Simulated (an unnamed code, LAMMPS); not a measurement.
# Settings and their price: glassy 29TiO2-71Al2O3 (mol %) (137 atoms)

Density of this cell: 3.26 g/cm³. The cell holds 137 atoms: 9 Ti, 44 Al and 84 O. Cell: a = 11.468 Å, b = 11.468 Å, c = 11.468 Å, α = 90.0°, β = 90.0°, γ = 90.0°. 137 atoms (9 Ti, 44 Al, 84 O) placed at random at 3.12 g/cm³, melted at 4000 K for 10 ps at fixed volume with the Morse and Coulomb pair potential with partial charges (Pedone, Malavasi, Menziani, Cormack and Segre, J. Phys. Chem. B 110, 11780 (2006)). Quenched from 4000 K to 300 K at 100 K/ps and fixed volume, held 10 ps at zero pressure.

Geometry: as built.

Reference run: Kohn-Sham DFT, PBE, PAW (set soft_2), plane waves (unnamed code), cutoff 420 eV, Γ point, fermi-dirac smearing of 0.025 eV.

* r.m.s. force component: 1.054 eV/Å
* pressure: 12.69 GPa
* gap (highest filled to lowest empty level): 2.491 eV
* SCF cycles: 11
* time: 36 s on 4 threads of Intel Xeon Platinum 8259CL at 2.50GHz (Skylake/Cascade Lake), shared host

**Question.** The same geometry is run again with each of these changes. How far do the results move, and how long does each run take?
- functional HSE06
- functional r2SCAN (500 eV)
- functional LDA
- functional PBE0
- functional PBEsol
- repeat of the reference

Each row is set against the plane-wave reference (Kohn-Sham DFT, PBE, PAW (set soft_2), plane waves; r.m.s. force component 1.05 eV/Å). Energies are set beside the reference only for runs with its functional, potentials and electron count. Times are for 4 threads of Intel Xeon Platinum 8259CL at 2.50GHz (Skylake/Cascade Lake), shared host. The reference's time includes grids, which some other runs skip.

| run | Δ force, r.m.s. (meV/Å) | share of r.m.s. force (%) | Δ energy (meV/atom) | Δ pressure (GPa) | Δ gap (eV) | cycles | time | host memory (GiB) |
| --- | --- | --- | --- | --- | --- | --- | --- | --- |
| reference | - | - | - | - | - | 11 | 36 s | 2.4 |
| functional HSE06 | 124 | 11.8 | - | -5.88 | 1.71 | 23 | 9.5 min | 6.3 |
| functional r2SCAN (500 eV) | 81.1 | 7.70 | - | -5.11 | 0.364 | 12 | 81 s | 4.8 |
| functional LDA | 125 | 11.9 | - | -9.63 | -0.0606 | 13 | 34 s | 2.2 |
| functional PBE0 | 125 | 11.9 | - | -5.98 | 2.49 | 25 | 10 min | 6.3 |
| functional PBEsol | 55.3 | 5.25 | - | -4.27 | -0.0071 | 12 | 28 s | 2.4 |
| repeat of the reference | 0 | 0 | 0 | 0 | 0 | 11 | 31 s | 2.4 |

Among the changes of functional, dispersion, potentials or spin set against this reference, functional PBE0 moves the forces most, by 125 meV/Å r.m.s. (12 %). The gap changes by +1.71 eV with HSE06. 

[Hosts, paths, dates, database ids (printed as entryN), source tags and the programs' standing remarks are cut or masked in the printed files.]
